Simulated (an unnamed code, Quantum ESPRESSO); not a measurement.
# RbCl (Pm-3m): from the cell to the phonon bands

How does RbCl (Pm-3m) vibrate, and is this structure a minimum?

Main program and level: Quantum ESPRESSO 7.5; DFT LDA, scalar-relativistic, plane waves, GBRV ultrasoft pseudopotentials.

### Step 1. The structure

The structure is cubic, space group Pm-3m (No. 221). Conventional cell: a = 3.936 Å, b = 3.936 Å, c = 3.936 Å, α = 90.00°, β = 90.00°, γ = 90.00°. Rb has 8 Cl at 3.41 Å nearest. Nearest to Cl lie 8 Rb at 3.41 Å. Farther neighbours and most contacts between anions are not listed.

As a file:

```cif
data_structure
_symmetry_space_group_name_H-M 'P 1'
_symmetry_Int_Tables_number 1
_cell_length_a 3.9360
_cell_length_b 3.9360
_cell_length_c 3.9360
_cell_angle_alpha 90.000
_cell_angle_beta 90.000
_cell_angle_gamma 90.000
_cell_volume 60.98
loop_
_atom_site_label
_atom_site_type_symbol
_atom_site_fract_x
_atom_site_fract_y
_atom_site_fract_z
_atom_site_occupancy
Rb1 Rb 0.00000 0.00000 0.00000 1
Cl2 Cl 0.50000 0.50000 0.50000 1
```

### Step 2. A first look

Before anything dear is run, a loose run with smearing shows whether this is a metal and how far the cell is from rest.

probe.in

```
&control
   calculation = 'scf'
   prefix = 'x'
   outdir = './tmp'
   pseudo_dir = './pseudo'
   tprnfor = .true.
   tstress = .true.
   verbosity = 'high'
/
&system
   ibrav = 1
   celldm(1) = 7.4379063
   nat = 2
   ntyp = 2
   ecutwfc = 40.0
   ecutrho = 240.0
   occupations = 'smearing'
   smearing = 'gaussian'
   degauss = 0.01
/
&electrons
   conv_thr = 1.0d-07
   mixing_beta = 0.7
   electron_maxstep = 100
/
ATOMIC_SPECIES
 Rb     85.4678  Rb.upf
 Cl     35.4500  Cl.upf
ATOMIC_POSITIONS crystal
 Rb     0.000000000   0.000000000   0.000000000
 Cl     0.500000000   0.500000000   0.500000000
K_POINTS automatic
 4 4 4 0 0 0
```

The run is started by

```console
> OMP_NUM_THREADS=1 mpirun -n 2 pw.x -nk 2 -in probe.in > probe.out
```

The program printed:

```text
[banners, grids, parts of the stress and lines that vanish by symmetry left out]
Program PWSCF v.7.5
     bravais-lattice index     =            1
     lattice parameter (alat)  =       7.4379  a.u.
[...]
kinetic-energy cutoff     =      40.0000  Ry
     charge density cutoff     =     240.0000  Ry
     scf convergence threshold =      1.0E-07
[...]
Exchange-correlation=  SLA  PZ   NOGX NOGC
                           (   1   1   0   0   0   0   0)
[...]
48 Sym. Ops., with inversion, found
[...]
(     0          1          0      )
                  (     0          0          1      )
[...]
(  0.0000000  1.0000000  0.0000000 )
                  (  0.0000000  0.0000000  1.0000000 )
[...]
(     0         -1          0      )
                  (     0          0          1      )
[...]
(  0.0000000 -1.0000000  0.0000000 )
[...]
(     0          0          1      )
                  (     1          0          0      )
[...]
( -1.0000000  0.0000000  0.0000000 )
                  (  0.0000000  1.0000000  0.0000000 )
[...]
number of k points=    10  Gaussian smearing, width (Ry)=  0.0100
[...]
End of self-consistent calculation
[...]
the Fermi energy is     5.1072 ev
!    total energy              =     -86.83588972 Ry
[...]
convergence has been achieved in   6 iterations
[...]
atom    1 type  1   force =     0.00000000    0.00000000    0.00000000
     atom    2 type  2   force =     0.00000000    0.00000000    0.00000000
[...]
Total force =     0.000000     Total SCF correction =     0.000000
[...]
total   stress  (Ry/bohr**3)                   (kbar)     P=      -23.42
[...]
XML data file, charge density, pseudopotentials, collected wavefunctions

   JOB DONE.
```

The job ended after 4.6 s (2 MPI ranks of Intel Xeon Platinum 8488C (Sapphire Rapids), shared host).

This step gave:

| Property | Result |
| --- | --- |
| volume per atom | 30.49 Å³ |
| pressure | -2.342 GPa |
| gap on the k-mesh | 4.522 eV |

A gap of 4.5 eV opens on this mesh, so the crystal is taken as an insulator; the start stands at -2.3 GPa.

### Step 3. Relaxation

The harmonic expansion starts where the forces on the atoms vanish, and stress shifts the frequencies, so cell and atoms are relaxed with tight thresholds.

relax.in

```
&control
   calculation = 'vc-relax'
   prefix = 'x'
   outdir = './tmp'
   pseudo_dir = './pseudo'
   tprnfor = .true.
   tstress = .true.
   forc_conv_thr = 2.0d-05
   etot_conv_thr = 1.0d-07
   nstep = 40
/
&system
   ibrav = 1
   celldm(1) = 7.4379063
   nat = 2
   ntyp = 2
   ecutwfc = 40.0
   ecutrho = 240.0
   occupations = 'fixed'
   nbnd = 10
/
&electrons
   conv_thr = 1.0d-11
   mixing_beta = 0.7
   electron_maxstep = 100
/
&ions
/
&cell
   press_conv_thr = 0.1
/
ATOMIC_SPECIES
 Rb     85.4678  Rb.upf
 Cl     35.4500  Cl.upf
ATOMIC_POSITIONS crystal
 Rb     0.000000000   0.000000000   0.000000000
 Cl     0.500000000   0.500000000   0.500000000
K_POINTS automatic
 6 6 6 0 0 0
```

The run is started by

```console
> OMP_NUM_THREADS=1 mpirun -n 2 pw.x -nk 2 -in relax.in > relax.out
```

The program printed:

```text
[banners, grids, parts of the stress and lines that vanish by symmetry left out]
[banner, memory and clock lines left out]
Program PWSCF v.7.5

[...]
kinetic-energy cutoff     =      40.0000  Ry
     charge density cutoff     =     240.0000  Ry
     scf convergence threshold =      1.0E-11
[...]
energy convergence thresh.=      1.0E-07
     force convergence thresh. =      2.0E-05
     press convergence thresh. =      1.0E-01
     Exchange-correlation=  SLA  PZ   NOGX NOGC
                           (   1   1   0   0   0   0   0)
[...]
48 Sym. Ops., with inversion, found
[...]
number of k points=    20
[...]
End of self-consistent calculation
[...]
highest occupied, lowest unoccupied level (ev):     2.4230    6.9459
!    total energy              =     -86.83600320 Ry
[...]
convergence has been achieved in  10 iterations
[...]
atom    1 type  1   force =     0.00000000    0.00000000    0.00000000
     atom    2 type  2   force =     0.00000000    0.00000000    0.00000000
     Total force =     0.000000     Total SCF correction =     0.000000
[...]
total   stress  (Ry/bohr**3)                   (kbar)     P=      -23.73
[...]
number of bfgs steps    =   0
[...]
CELL_PARAMETERS (alat=  7.43790630)
[...]
ATOMIC_POSITIONS (crystal)
Rb               0.0000000000        0.0000000000        0.0000000000
Cl               0.5000000000        0.5000000000        0.5000000000
[...]
New effective cutoffs (rho, wfc):  241.72   40.31
[...]
End of self-consistent calculation
[...]
highest occupied, lowest unoccupied level (ev):     2.5235    7.1004
!    total energy              =     -86.83677400 Ry
[...]
convergence has been achieved in   7 iterations
[...]
atom    1 type  1   force =     0.00000000    0.00000000    0.00000000
     atom    2 type  2   force =     0.00000000    0.00000000    0.00000000
     Total force =     0.000000     Total SCF correction =     0.000000
[...]
total   stress  (Ry/bohr**3)                   (kbar)     P=      -21.98
[...]
number of bfgs steps    =   1
[...]
WARNING: bfgs curvature condition failed, Theta= 0.871
[...]
CELL_PARAMETERS (alat=  7.43790630)
[...]
ATOMIC_POSITIONS (crystal)
Rb               0.0000000000        0.0000000000        0.0000000000
Cl               0.5000000000        0.5000000000        0.5000000000
[...]
New effective cutoffs (rho, wfc):  244.68   40.80
[...]
End of self-consistent calculation
[...]
highest occupied, lowest unoccupied level (ev):     2.6779    7.3386
!    total energy              =     -86.83778931 Ry
[...]
convergence has been achieved in  10 iterations
[...]
atom    1 type  1   force =     0.00000000    0.00000000    0.00000000
     atom    2 type  2   force =     0.00000000    0.00000000    0.00000000
     Total force =     0.000000     Total SCF correction =     0.000000
[...]
total   stress  (Ry/bohr**3)                   (kbar)     P=      -19.09
[...]
number of bfgs steps    =   2
[...]
CELL_PARAMETERS (alat=  7.43790630)
[...]
ATOMIC_POSITIONS (crystal)
[...]
New effective cutoffs (rho, wfc):  249.23   41.56
[...]
End of self-consistent calculation
[...]
convergence has been achieved in  10 iterations
[...]
atom    1 type  1   force =     0.00000000    0.00000000    0.00000000
     atom    2 type  2   force =     0.00000000    0.00000000    0.00000000
     Total force =     0.000000     Total SCF correction =     0.000000
[...]
total   stress  (Ry/bohr**3)                   (kbar)     P=       -4.89
[...]
number of bfgs steps    =   4
[...]
CELL_PARAMETERS (alat=  7.43790630)
[...]
ATOMIC_POSITIONS (crystal)
[...]
New effective cutoffs (rho, wfc):  260.01   43.36
[...]
highest occupied, lowest unoccupied level (ev):     3.5016    8.6243
!    total energy              =     -86.84016550 Ry
[...]
convergence has been achieved in   9 iterations
[...]
atom    1 type  1   force =     0.00000000    0.00000000    0.00000000
     atom    2 type  2   force =     0.00000000    0.00000000    0.00000000
     Total force =     0.000000     Total SCF correction =     0.000000
[...]
total   stress  (Ry/bohr**3)                   (kbar)     P=        0.70
[...]
number of bfgs steps    =   5
[...]
CELL_PARAMETERS (alat=  7.43790630)
[...]
ATOMIC_POSITIONS (crystal)
[...]
New effective cutoffs (rho, wfc):  259.55   43.28
[...]
highest occupied, lowest unoccupied level (ev):     3.4761    8.5841
!    total energy              =     -86.84016772 Ry
[...]
convergence has been achieved in   9 iterations
[...]
atom    1 type  1   force =     0.00000000    0.00000000    0.00000000
     atom    2 type  2   force =     0.00000000    0.00000000    0.00000000
     Total force =     0.000000     Total SCF correction =     0.000000
[...]
total   stress  (Ry/bohr**3)                   (kbar)     P=       -0.03
[...]
number of bfgs steps    =   6
[...]
CELL_PARAMETERS (alat=  7.43790630)
[...]
ATOMIC_POSITIONS (crystal)
[...]
New effective cutoffs (rho, wfc):  259.56   43.28
[...]
End of self-consistent calculation
[...]
highest occupied, lowest unoccupied level (ev):     3.4770    8.5856
!    total energy              =     -86.84016772 Ry
[...]
convergence has been achieved in   4 iterations
[...]
atom    1 type  1   force =     0.00000000    0.00000000    0.00000000
     atom    2 type  2   force =     0.00000000    0.00000000    0.00000000
     Total force =     0.000000     Total SCF correction =     0.000000
[...]
total   stress  (Ry/bohr**3)                   (kbar)     P=       -0.00
[...]
bfgs converged in   8 scf cycles and   7 bfgs steps
[...]
End of BFGS Geometry Optimization
     Final enthalpy           =     -86.8401677240 Ry
     File ./tmp/x.bfgs deleted, as requested
[...]
CELL_PARAMETERS (alat=  7.43790630)
[...]
ATOMIC_POSITIONS (crystal)
Rb               0.0000000000        0.0000000000        0.0000000000
Cl               0.5000000000        0.5000000000        0.5000000000
[...]
Final scf calculation at the relaxed structure.
[...]
kinetic-energy cutoff     =      40.0000  Ry
     charge density cutoff     =     240.0000  Ry
     scf convergence threshold =      1.0E-13
[...]
press convergence thresh. =      1.0E-01
     Exchange-correlation=  SLA  PZ   NOGX NOGC
                           (   1   1   0   0   0   0   0)
[...]
48 Sym. Ops., with inversion, found
[...]
number of k points=    20
[...]
End of self-consistent calculation
[...]
highest occupied, lowest unoccupied level (ev):     3.4770    8.5856
!    total energy              =     -86.84015979 Ry
[...]
convergence has been achieved in  12 iterations
[...]
atom    1 type  1   force =     0.00000000    0.00000000    0.00000000
     atom    2 type  2   force =     0.00000000    0.00000000    0.00000000
     Total force =     0.000000     Total SCF correction =     0.000000
[...]
total   stress  (Ry/bohr**3)                   (kbar)     P=        0.02
[...]
XML data file, charge density, pseudopotentials, collected wavefunctions
```

The job ended after 39 s (2 MPI ranks).

Step by step:

| step | energy less that of the first step (eV) | largest force (eV/Å) | pressure (GPa) | volume (Å³) |
| --- | --- | --- | --- | --- |
| 1 | 0.0000 | 0.0000 | -2.37 | 60.98 |
| 2 | -0.0105 | 0.0000 | -2.20 | 60.24 |
| 3 | -0.0243 | 0.0000 | -1.91 | 59.15 |
| 4 | -0.0409 | 0.0000 | -1.41 | 57.54 |
| 5 | -0.0552 | 0.0000 | -0.49 | 55.18 |
| 6 | -0.0566 | 0.0000 | 0.07 | 54.00 |
| 7 | -0.0567 | 0.0000 | 0.00 | 54.14 |
| 8 | -0.0567 | 0.0000 | 0.00 | 54.14 |
| 9 | -0.0566 | 0.0000 | 0.00 | 54.14 |

```csv
"conventional cell, symmetrised",before,after,change
a (Å),3.936,3.783,-3.9 %
b (Å),3.936,3.783,-3.9 %
c (Å),3.936,3.783,-3.9 %
volume (Å³/atom),30.49,27.07,-11.2 %
```

The relaxed structure:

```xyz
2
Lattice="3.7829 0.0000 0.0000 0.0000 3.7829 0.0000 0.0000 0.0000 3.7829" Properties=species:S:1:pos:R:3 pbc="T T T"
Rb    0.0000    0.0000    0.0000
Cl    1.8915    1.8915    1.8915
```

The last row of the table of steps is pw.x's closing run on a basis chosen anew for the final cell, so its energy can jump.

Read from the output:

```yaml
volume_per_atom: 27.07 Å³
pressure: 0.002 GPa
gap_on_the_k_mesh: 5.109 eV
```

The volume changes by -11.2 % from the cell with which this run began.

### Step 4. Self-consistent run for the response

Perturbation theory inherits every error of the wavefunctions, so the threshold is set near the limit of the arithmetic. With a gap, occupations are fixed, which also allows the response to an electric field.

scf.in

```
&control
   calculation = 'scf'
   prefix = 'x'
   outdir = './tmp'
   pseudo_dir = './pseudo'
   tprnfor = .true.
   tstress = .true.
/
&system
   ibrav = 1
   celldm(1) = 7.14872418
   nat = 2
   ntyp = 2
   ecutwfc = 40.0
   ecutrho = 240.0
   occupations = 'fixed'
   nbnd = 10
/
&electrons
   conv_thr = 1.0d-12
   mixing_beta = 0.7
   electron_maxstep = 100
/
ATOMIC_SPECIES
 Rb     85.4678  Rb.upf
 Cl     35.4500  Cl.upf
ATOMIC_POSITIONS crystal
 Rb     0.000000000   0.000000000   0.000000000
 Cl     0.500000000   0.500000000   0.500000000
K_POINTS automatic
 6 6 6 0 0 0
```

The run is started by

```console
> OMP_NUM_THREADS=1 mpirun -n 2 pw.x -nk 2 -in scf.in > scf.out
```

The program printed:

```text
[banners, grids, parts of the stress and lines that vanish by symmetry left out]
[banner, memory and clock lines left out]
Program PWSCF v.7.5

[...]
kinetic-energy cutoff     =      40.0000  Ry
     charge density cutoff     =     240.0000  Ry
     scf convergence threshold =      1.0E-12
[...]
Exchange-correlation=  SLA  PZ   NOGX NOGC
                           (   1   1   0   0   0   0   0)
[...]
48 Sym. Ops., with inversion, found
[...]
number of k points=    20
[...]
End of self-consistent calculation
[...]
highest occupied, lowest unoccupied level (ev):     3.4770    8.5856
!    total energy              =     -86.84015979 Ry
[...]
convergence has been achieved in  10 iterations
[...]
atom    1 type  1   force =     0.00000000    0.00000000    0.00000000
     atom    2 type  2   force =     0.00000000    0.00000000    0.00000000
     Total force =     0.000000     Total SCF correction =     0.000000
[...]
total   stress  (Ry/bohr**3)                   (kbar)     P=        0.02
[...]
XML data file, charge density, pseudopotentials, collected wavefunctions
```

The job ended after 6.2 s (2 MPI ranks; 9.5 s of CPU time).

The cell stands at 0.002 GPa, close enough for phonons.

(Continued in part 2 of 4.)

[Host names and launcher messages were left out of these logs when they were recorded.]

[Logs are printed without paths, hosts, clocks, repeated set-up lines and the standing remarks that a program may print on its own settings, such as how far it seeks lower states.]

[Hosts, paths, dates, database ids (printed as entryN), source tags and the programs' standing remarks are cut or masked in the printed files.]
